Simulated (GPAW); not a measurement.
# Angle-resolved view of monolayer Bi2Te3, part 3 of 4

Wanted: the bands by layer, the work function or ionisation potential, and valence spectra of monolayer Bi2Te3. Spin–orbit coupling is left out of the bands unless a step names it.

GPAW 26.7.0; DFT, PBEsol, PAW datasets of GPAW, plane waves, scalar-relativistic.

So far, gap on the k-mesh (eV): step 3 (relaxation) 0.876.

## (4) Layer-resolved bands, DOS and potential

The main run: bands along the zone's path, the DOS and the planar potential.

run.py

```python
import json
import numpy as np
from ase import Atoms
from ase.parallel import paropen
from gpaw import GPAW, PW, FermiDirac, Mixer, MixerDif, setup_paths

setup_paths.insert(0, '.')
atoms = Atoms(['Te', 'Bi', 'Te', 'Bi', 'Te'],
              cell=[[4.386, 0.0, 0.0], [-2.193, 3.798387, 0.0], [0.0, 0.0, 22.55309]],
              scaled_positions=[[0.333333, 0.666666, 0.664043], [-0.0, -0.0, 0.588743], [0.666666, 0.333334, 0.499999], [0.333333, 0.666667, 0.41126], [-0.0, 0.0, 0.335954]],
              pbc=(True, True, True))
params = dict(mode=PW(420),
              xc='PBEsol',
              kpts={'size': (6, 6, 1), 'gamma': True},
              occupations=FermiDirac(0.02),
              nbands=-11,
              maxiter=200,
              txt='gs.txt',
              mixer=Mixer(0.05, 8, 80))
atoms.calc = calc = GPAW(**params)
atoms.get_potential_energy()
ef = calc.get_fermi_level()
nk, ns = len(calc.get_ibz_k_points()), calc.get_number_of_spins()
out = dict(free=atoms.get_potential_energy(force_consistent=True), ef=ef, nel=calc.get_number_of_electrons(), cell=atoms.cell[:], frac=atoms.get_scaled_positions(wrap=False),
           eig=[[calc.get_eigenvalues(k, s) for k in range(nk)] for s in range(ns)], forces=atoms.get_forces(apply_constraint=False))
out['v'] = calc.get_electrostatic_potential().mean(axis=(0, 1))
out['site_potential'] = calc.get_atomic_electrostatic_potentials()
dos = calc.dos(shift_fermi_level=False)
e = ef + np.arange(-30, 12, 0.05)
out['e'], out['dos'] = e - ef, dos.raw_dos(e, width=0.12)
kpts = [[0.333333, 0.333333, 0.0], [0.316667, 0.316667, 0.0], [0.3, 0.3, 0.0], [0.283333, 0.283333, 0.0], ..., [0.35, 0.3, 0.0]]  # list cut here
bands = calc.fixed_density(kpts=kpts, symmetry='off', txt='bands.txt', convergence={'bands': -2})
out['band_e'] = [[bands.get_eigenvalues(k, s) for k in range(len(kpts))] for s in range(ns)]
bands.write('bands.gpw', mode='all')
with paropen('out.json', 'w') as f:
    json.dump(out, f, default=lambda a: a.tolist())
```

Run with:

```sh
gpaw-setup -f PBEsol Te > setup.log
gpaw-setup -f PBEsol Bi > setup.log
OMP_NUM_THREADS=1 mpirun -n 4 gpaw python run.py > run.log
```

Numbers of over 12 decimals in the logs are rounded to 6 here.

The log of the run:

```text
__  _  _
 | _ |_)|_||  |
 |__||  | ||/\| - 26.7.0

units:  Angstrom and eV
cores:  4
OpenMP: True

Versions:

Paths:

Git-hashes:

OMP_NUM_THREADS: 1

Environment variables:
  GPAW_CPUPY:          False
  GPAW_DEBUG:          False
  GPAW_MPI_BACKEND:    cgpaw
  GPAW_MPI_OPTIONS:    None
  GPAW_NO_C_EXTENSION: False
  GPAW_NO_GPU_MPI:     False
  GPAW_TRACE:          False
  GPAW_USE_GPUS:       False

Input parameters:
  mode=PW(ecut=420.0),
  kpts=MonkhorstPack(size=(6, 6, 1), gamma=True),
  maxiter=200,
  mixer=Pulay(name='pulay', nmaxold=8, beta=0.05, weight=80, sigma=0.015, g_ss=None),
  nbands=-11,
  occupations=Occupations(name='fermi-dirac', width=0.02, fixmagmom=False),
  xc=XC(name='PBEsol')

Diagonalizing LCAO Hamiltonian
Converting LCAO to pw mode

         Te

       Bi

             Te

         Bi

       Te

Atoms  # Å, Bohr magnetons
|   | symbol |         x |        y |         z |    initial magnetic moments |
|---|--------|-----------|----------|-----------|-----------------------------|
| 0 |     Te |  0.000000 | 2.532255 | 14.976222 | ( 0.0000,  0.0000,  0.0000) |
| 1 |     Bi |  0.000000 | 0.000000 | 13.277974 | ( 0.0000,  0.0000,  0.0000) |
| 2 |     Te |  2.192996 | 1.266132 | 11.276522 | ( 0.0000,  0.0000,  0.0000) |
| 3 |     Bi | -0.000002 | 2.532259 |  9.275184 | ( 0.0000,  0.0000,  0.0000) |
| 4 |     Te |  0.000000 | 0.000000 |  7.576801 | ( 0.0000,  0.0000,  0.0000) |

Unit cell  # Å
| periodic |         x |        y |         z |   lengths |     angles |
|----------|-----------|----------|-----------|-----------|------------|
|      yes |  4.386000 | 0.000000 |  0.000000 |  4.386000 |  90.000000 |
|      yes | -2.193000 | 3.798387 |  0.000000 |  4.386000 |  90.000000 |
|      yes |  0.000000 | 0.000000 | 22.553090 | 22.553090 | 120.000003 |

Number of symmetries: 1
Symmetry operations  # r_c * U_cc + t_c -> r_c
|   | kind |            matrix            |
|---|------|------------------------------|
| 0 |  E   |  1, 0, 0,  0, 1, 0,  0, 0, 1 |

BZ-sampling:
  Number of BZ points: 36
  Number of IBZ points: 20

  Monkhorst-Pack size: [6, 6, 1]
  Monkhorst-Pack shift: [0.083333, 0.083333, 0.0]

K-points  # in reciprocal-cell coordinates
|     |                                coordinates |     weight |
|-----|--------------------------------------------|------------|
|   0 | (  0.00000000,   0.00000000,   0.00000000) | 0.02777778 |
|   1 | (  0.00000000,   0.16666667,   0.00000000) | 0.05555556 |
|   2 | (  0.00000000,   0.33333333,   0.00000000) | 0.05555556 |
|   3 | (  0.00000000,   0.50000000,   0.00000000) | 0.02777778 |
|   4 | (  0.16666667,  -0.33333333,   0.00000000) | 0.05555556 |
|   5 | (  0.16666667,  -0.16666667,   0.00000000) | 0.05555556 |
|   6 | (  0.16666667,   0.00000000,   0.00000000) | 0.05555556 |
|   7 | (  0.16666667,   0.16666667,   0.00000000) | 0.05555556 |
|   8 | (  0.16666667,   0.33333333,   0.00000000) | 0.05555556 |
|   9 | (  0.16666667,   0.50000000,   0.00000000) | 0.05555556 |
| ... |                                            |            |
|  19 | (  0.50000000,   0.50000000,   0.00000000) | 0.02777778 |

Plane wave coefficients: 7437
Cutoff: 420.0 eV

Spin-components: 1 (collinear spins)
Bands:           35
Projectors:      27
Spin-degeneracy: 2
Datatype:        complex128

  Storage: CPU
  Wave functions: 83_294_400 bytes (20_823_600 per core)
  Projectors: 59_496_000 bytes (14_874_000 per core)

Parallelization:
  kpt:    4
  domain: 1
  band:   1

Density:
  Valence electrons: 48.0
  Components: 1
  Grid points: [ 21  21 108]
  Charge: 0.0  # |e|

Potential:
  Grid points: [ 21  21 108]

species:
  Te:
    name:    Tellurium
    Z:       52.0
    valence: 6
    core:    46
    charge:  0.0  # [|e|]
    compensation charges:
      type: gauss
      rc: 0.36  # [Å]
      lmax: 2
    cutoffs:
      filter: 2.09  # [Å]
      core: 3.17  # [Å]
    projectors
    | kind |    occ | energy [eV] | rcut [Å] |
    |------|--------|-------------|----------|
    |   5s |  2.000 |     -15.132 |    1.180 |
    |   5p |  4.000 |      -5.970 |    1.196 |
    |    s |        |      12.080 |    1.180 |
    |    p |        |      21.241 |    1.196 |
    |    d |        |       0.000 |    1.238 |

    Using partial waves for Te as LCAO basis

  Bi:
    name:    Bismuth
    Z:       83.0
    valence: 15
    core:    68
    charge:  0.0  # [|e|]
    compensation charges:
      type: gauss
      rc: 0.38  # [Å]
      lmax: 2
    cutoffs:
      filter: 2.23  # [Å]
      core: 2.33  # [Å]
    projectors
    | kind |    occ | energy [eV] | rcut [Å] |
    |------|--------|-------------|----------|
    |   6s |  2.000 |     -14.443 |    1.286 |
    |   6p |  3.000 |      -4.606 |    1.275 |
    |   5d | 10.000 |     -27.097 |    1.349 |
    |    s |        |      12.769 |    1.286 |
    |    p |        |      22.605 |    1.275 |
    |    d |        |       0.114 |    1.349 |

    Using partial waves for Bi as LCAO basis

Reference energy: -1723523.518190  # eV

eigensolver:
  PPCG
  Converge bands: occupied
  niter=2

density mixing:
  Pulay-Mixer
  Linear mixing parameters: 0.05
  Old densities: 8
  Fourier metric: weight=80, sigma=0.015

occupation numbers:
  Fermi-Dirac:
    width: 0.0200  # eV

poisson solver:
  ecut: 3360.0  # eV

xc functional:
  name: PBEsol with 2 nearest neighbor stencil

Initialization done in: 1.556 s

convergence criteria:
- Maximum [total energy] change in last 3 cyles: 0.0005 eV / valence electron
- Maximum integral of absolute [dens]ity change: 0.0001 electrons / valence electron
- Maximum integral of absolute [eigenst]ate change: 4e-08 eV^2 / valence electron
maximum number of iterations: 200

SCF iterations
|iter     |     time |      energy | eigst |  dens |
|---------|----------|-------------|-------|-------|
|iter:   1|       0s |  -22.054980 | -0.23 |       |
|iter:   2|       1s |  -22.000399 | -1.93 | -1.32 |
|iter:   3|       2s |  -21.859244 | -2.89 | -1.37 |
|iter:   4|       2s |  -21.803288 | -2.92 | -1.52 |
|iter:   5|       3s |  -21.801669 | -3.95 | -1.78 |
|iter:   6|       4s |  -21.800418c| -3.38 | -1.81 |
|iter:   7|       5s |  -21.800340c| -4.68 | -2.53 |
|iter:   8|       6s |  -21.799867c| -4.45 | -2.55 |
|iter:   9|       7s |  -21.799879c| -5.52 | -3.19 |
|iter:  10|       7s |  -21.799900c| -6.35 | -3.38 |
|iter:  11|       8s |  -21.799976c| -5.63 | -3.44 |
|iter:  12|       9s |  -21.799981c| -6.55 | -3.96 |
|iter:  13|      10s |  -21.799983c| -7.28 | -4.13c|
|iter:  14|      11s |  -21.799985c| -7.16 | -4.19c|
|iter:  15|      12s |  -21.799986c| -7.50c| -4.62c|

Converged in 15 steps
SCF loop duration: 12.316 s (0.821 s/step)
Energy contributions relative to reference atoms: (reference = -1723523.518190)

Energy contributions:
  Kinetic:          53.482031
  Coulomb:         -52.359301
  Zero:             -2.495943
  External:          0.000000
  Xc:              -20.426772
  Entropy:          -0.000000
  Spinorbit:         0.000000
  ----------------------------
  Free energy:     -21.799986
  Extrapolated:    -21.799986

dipole moment: (-20.295260, -29.724992, -0.000895)  # |e|*Ang

Fermi level: -0.222
Eigenvalues  # (at kpt = [0.000, 0.000, 0.000])
| band index |      eig [eV] | occ [0-2] |
|------------|---------------|-----------|
|          0 |       -23.402 |     2.000 |
|        ... |               |           |
|         16 |        -1.881 |     2.000 |
|         17 |        -1.881 |     2.000 |
|         18 |        -1.590 |     2.000 |
|         19 |        -1.590 |     2.000 |
|         20 |        -1.419 |     2.000 |
|         21 |        -1.158 |     2.000 |
|         22 |        -1.038 |     2.000 |
|         23 |        -1.038 |     2.000 |
|         24 |         0.193 |     0.000 |
|         25 |         0.869 |     0.000 |
|         26 |         0.869 |     0.000 |
|         27 |         1.634 |     0.000 |
|         28 |         1.894 |     0.000 |
|         29 |         1.894 |     0.000 |
|         30 |         4.248 |     0.000 |
|         31 |         4.450 |     0.000 |
|        ... |               |           |
|         34 |         5.702 |     0.000 |

Gap: 0.876 eV
Transition (v -> c):
  (s=0, k=1, n=23, [0.00, 0.17, 0.00]) -> (s=0, k=0, n=24, [0.00, 0.00, 0.00])
Direct/indirect transitions are different
Direct gap: 1.231 eV
Transition at: (s=0, k=0, n=23, [0.00, 0.00, 0.00])

Forces  # eV/Ang
|        x |        y |        z |
|----------|----------|----------|
|  0.00001 |  0.00001 |  0.00248 |  # Te   0
| -0.00001 | -0.00001 |  0.00653 |  # Bi   1
| -0.00001 | -0.00000 |  0.00117 |  # Te   2
|  0.00001 |  0.00001 | -0.00803 |  # Bi   3
| -0.00001 | -0.00001 | -0.00292 |  # Te   4

Force computation time: 0.084  # s
```

It took 58 s on 4 MPI ranks of AMD EPYC 9R45, shared host; 3.8 min of CPU time.

This step gave:

```
Fermi energy                     : -0.2220 eV
ionisation potential, upper face : 5.457 eV
ionisation potential, lower face : 5.457 eV
gap on the path                  : 0.835 eV
```

A(k,E), total over k along the path and E. Zero: valence-band maximum.

Values in eV⁻¹, 12 rows by 16 columns, each cell a mean:
```
1.5 1.6 2.1 1.9 2.2 2.0 1.9 1.9 2.0 1.1 0.7 1.0 1.0 1.0 1.7 1.5
1.3 1.8 2.1 1.8 1.2 0.2 0.1 0.1 0.6 1.6 2.3 2.3 2.4 2.6 2.0 1.4
1.8 1.7 1.4 2.0 1.9 2.5 2.4 2.5 2.3 2.2 2.0 1.8 1.6 1.0 1.4 1.8
0.9 1.1 1.6 1.7 2.3 2.5 2.1 2.2 2.5 1.9 1.5 1.3 1.4 1.8 1.3 1.0
0.1 0.1 0.2 0.2 0.4 0.6 1.1 1.0 0.5 0.3 0.2 0.2 0.2 0.1 0.1 0.1
1.9 2.4 2.6 2.6 2.6 3.3 4.1 3.5 2.7 2.4 2.4 2.4 2.1 2.3 2.3 1.9
1.0 1.0 1.1 1.7 3.0 3.8 3.9 4.2 3.8 2.3 2.1 1.8 1.9 1.4 0.7 1.0
2.3 2.3 2.6 2.3 2.2 0.9 0.2 0.4 1.5 2.5 2.5 2.3 2.5 2.3 2.5 2.3
2.5 2.2 1.8 1.5 0.3 0.1 0.0 0.0 0.1 0.8 1.0 0.9 0.9 1.4 2.0 2.4
0.5 0.3 0.1 0.1 0.0 0.0 0.0 0.0 0.0 0.0 0.3 0.8 0.9 0.9 0.8 0.6
0.0 0.0 0.0 0.0 0.0 0.0 0.0 0.0 0.0 0.0 0.0 0.0 0.0 0.0 0.0 0.0
0.0 0.0 0.0 0.0 0.0 0.1 0.4 0.2 0.0 0.0 0.0 0.0 0.0 0.0 0.0 0.0
```
Columns: k along the path (Å⁻¹) from 0 to 2.26; rows upwards: E (eV) from -7.24 to 5.42.

A(k,E), top over k along the path and E. Zero: valence-band maximum.

Ten even steps from '_' (0.00 eV⁻¹) to '@' (2.43 eV⁻¹), each cell a mean:
```
______----------++====------====::..__________________....__
--------::..____________..______........::::::::::::--------
::::::::::----::__________________..::::--------====--==--::
______..::::__::--..__________..::::------::::::::....______
----........::::::====--::--==----::::....__________..::::--
--==******++++==--..::--====------================++++++==--
________..::::::--++============--::::::::::::::::::..______
________________....----::--::::..__________________________
____________________________________________________________
....::::::::--========--::--==++----::..__________..........
::::--======::::::--==##@@##--::----::==++++++==++======--::
::....______::--==++**%%##%%%%**++====::......::....__....::
....::::::::--==++++==::::::==++++----==++++++====--::....__
++==::--==++++--::::..________::::==++==--::....::::--====++
----====--....--::______________......::--==++++++++--------
--::....----::____________________....____________..--------
::----::..____________________________......______....::::::
____________________________________________........________
____________________________________________________________
____________________________________________________________
____________________________________________________________
____________________________________________________________
```
Columns: k along the path (Å⁻¹) from 0 to 2.26; rows upwards: E (eV) from -7.24 to 5.42.

A(k,E), middle over k along the path and E. Zero: valence-band maximum.

Ten even steps from '_' (0.00 eV⁻¹) to '@' (1.46 eV⁻¹), each cell a mean:
```
____..**##****++++==....__....--..____________________::::__
##**++==--::....________________::==----------------****++##
----======++**--__________________::++++********##%%++++==--
______..--::..--**--__________::------++======++==::::______
::::..____..::----++++--::--++==++==--....__________....::::
::--======----==--..::==**++--==::::::--------------------::
__________......::====------==--::::::::::....::::::..______
__________________..--==--==--::..__________________________
________________________..__________________________________
----------==++++++++++----==++##**++==::..________..::::::--
====********====++**##%%@@@@++::==++++**%%@@%%##%%%%##**++==
----..______..::==--++@@@@%%##==--::--::....::::::......----
____......::==++==**%%++==++##%%%%--..::::::::::::::..______
::::..::==++--::++++..______..--::**##****--::......::::::::
....==++::..::**--______________--..::----++##%%%%##==::....
@@##----++##++..__________________::--..__________::++##%%@@
--++**++::____________________________::----::....::--====--
__________________________________________..::----::..______
____________________________________________________________
____________________________________________________________
____________________________________________________________
________________________..__________________________________
```
Columns: k along the path (Å⁻¹) from 0 to 2.26; rows upwards: E (eV) from -7.24 to 5.42.

Peaks of A(k,E) at the labelled points: for each region the eleven nearest the zero at most, each over 6 % of that point's highest, and the highest may be left out; weight and spread sum the levels within three half widths or 0.3 eV, so near peaks share levels. Peaks of the spectral function, the first 40 of 94 rows:

```
point  weight on  E (eV)  A (1/eV)  weight near the peak  rms spread of levels (eV)
    K      total    -4.1     4.244                     1                          0
    K      total   -3.64     8.166                     2                          0
    K      total   -3.02     4.189                     1                          0
    K      total   -2.24     8.042                     2                          0
    K      total   -1.08     4.125                     1                          0
    K      total   -0.34     8.042                     2                          0
    K      total    2.06     4.096                     1                          0
    K      total    2.66     8.026                     2                          0
    K      total    4.02     4.193                     1                          0
    K      total    4.56     8.019                     2                          0
    K        top    -4.1      1.58                 0.379                          0
    K        top   -3.64     2.028                 0.488                          0
    K        top   -3.02     1.938                 0.471                          0
    K        top   -2.24     3.559                 0.887                          0
    K        top   -1.08     1.357                 0.327                          0
    K        top   -0.34      2.68                 0.666                          0
    K        top    2.06     1.768                 0.433                          0
    K        top    2.66       3.3                 0.823                          0
    K        top    4.02     1.526                 0.365                          0
    K        top    4.56     2.574                 0.641                          0
    K     middle    -4.1     1.085                 0.242                          0
    K     middle   -3.64      4.11                 1.024                          0
    K     middle   -3.02     0.313                 0.057                          0
    K     middle   -2.24     0.925                 0.226                          0
    K     middle   -1.08     1.412                 0.345                          0
    K     middle   -0.34      2.68                 0.668                          0
    K     middle    2.06      0.56                 0.134                          0
    K     middle    2.66     1.425                 0.354                          0
    K     middle    4.02      1.14                 0.269                          0
    K     middle    4.56     2.867                 0.718                          0
    Γ      total    -1.6     4.485                     1                          0
    Γ      total    -1.2     8.922                     4                      0.146
    Γ      total    -0.9      9.57                     5                      0.182
    Γ      total   -0.74      6.41                     4                      0.177
    Γ      total   -0.36     9.692                     3                      0.057
    Γ      total    0.88       4.2                     1                          0
    Γ      total    1.56      8.06                     2                          0
    Γ      total    2.32     4.807                     3                      0.123
    Γ      total    2.58     8.356                     3                      0.123
    Γ      total    4.94     4.585                     2                      0.101
```

(Continued in part 4 of 4.)

[Logs are printed without paths, hosts, clocks, repeated set-up lines and the standing remarks that a program may print on its own settings, such as how far it seeks lower states.]

[Hosts, paths, dates, database ids (printed as entryN), source tags and the programs' standing remarks are cut or masked in the printed files.]

[Maps of the electrostatic potential energy from the unnamed code leave out the sawtooth potential of an applied field or a dipole correction, so their vacuum need not be flat; work functions include it.]
